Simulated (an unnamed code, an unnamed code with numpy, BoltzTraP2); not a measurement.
## KF (Carobbiite): Seebeck coefficient, 900 K against p-type doping, fitted and tested on a withheld row

System: KF (Carobbiite), 1 K and 1 F in the cell, space group Fm-3m. Cell as run: a = 3.833, b = 3.833, c = 3.833 Å, angles 60.0, 60.0, 60.0°, 2 atoms. From the study “Carriers in KF (Carobbiite)”.

Method: DFT PBE, scalar-relativistic, plane waves, PAW (unnamed code). Settings shared by all rows: cutoff 420 eV. Semilocal functionals usually give gaps that are too small, and light masses that are too light along with them. Without spin–orbit coupling the valence top is threefold; the coupling would split off one band and change the heavy-hole masses.

Boltzmann transport in rigid bands with a constant relaxation time, without phonon drag. Mean of the diagonal.

Results; the value marked ? is withheld:

```csv
p-type doping (cm⁻³),"Seebeck coefficient, 900 K (μV/K)"
1.000e17,1186.8
1.000e18,988.4
3.000e18,?
1.000e19,789.9
3.000e19,695.3
1.000e20,591.5
3.000e20,496.8
1.000e21,392.9
```

**Question.** Fit the rows given and predict the Seebeck coefficient, 900 K at p-type doping = 3.000e18 cm⁻³.

**Law.** For a non-degenerate semiconductor the Seebeck coefficient moves by (k/e) ln 10 = 198 μV/K for each decade of carriers, a straight line in log10 n. Only rows with |S| over 200 μV/K (a picked bound, near the onset of degeneracy) and past any maximum of |S| are used. In symbols, S = c0 + c1 log10 n, with Seebeck coefficient, 900 K in μV/K.

**Fit.** Least squares on 7 rows: the means are 19.2791 for log10 n and 734.514 for the value; the sums about the means are Sxx = 11.8636 and Sxy = -2354.51. So c1 = Sxy/Sxx = -198.465 and c0 = 734.514 − c1 × 19.2791 = 4560.74.

```csv
p-type doping (cm⁻³),log10 n,computed,fit,computed − fit
1.000e17,17,1186.8,1186.83,-0.03
1.000e18,18,988.4,988.37,0.03
1.000e19,19,789.9,789.90,0.00
3.000e19,19.477,695.3,695.24,0.06
1.000e20,20,591.5,591.44,0.06
3.000e20,20.477,496.8,496.77,0.03
1.000e21,21,392.9,392.97,-0.07
```

The slope is -198 μV/K a decade, 100 % of the non-degenerate 198.

**Prediction.** At p-type doping = 3.000e18 cm⁻³, log10 n = 18.477, so the law predicts 893.70 μV/K. The computed value is 893.7 μV/K, within one unit of its last digit of the prediction. The row lies between fitted rows, so this is an interpolation. The miss is of the size of the rounding of the printed values.

Measured cost of this study's runs, whether or not they are used above (unnamed code, PBE, KF, 2 atoms, cutoff 420 eV), all on 2 threads of Intel Xeon 6975P-C (Granite Rapids), shared host:

| run | k-mesh | dense mesh | runs | wall time |
| --- | --- | --- | --- | --- |
| SCF | 6×6×6 | – | 1 | 0.3 s |
| cell relaxation | 8×8×8 | – | 2 | 1.6 to 2.4 s each |
| SCF, dense-mesh levels and bands, from a saved state | 8×8×8 | 22×22×22 | 1 | 2.3 s |
| SCF and states at listed k-points, from a saved state | 8×8×8 | – | 1 | 1.2 s |

[Launcher and loader lines and one remark on files are left out of these logs.]

[Logs are printed without paths, hosts, clocks, repeated set-up lines and the standing remarks that a program may print on its own settings, such as how far it seeks lower states.]

[Hosts, paths, dates, database ids (printed as entryN), source tags and the programs' standing remarks are cut or masked in the printed files.]
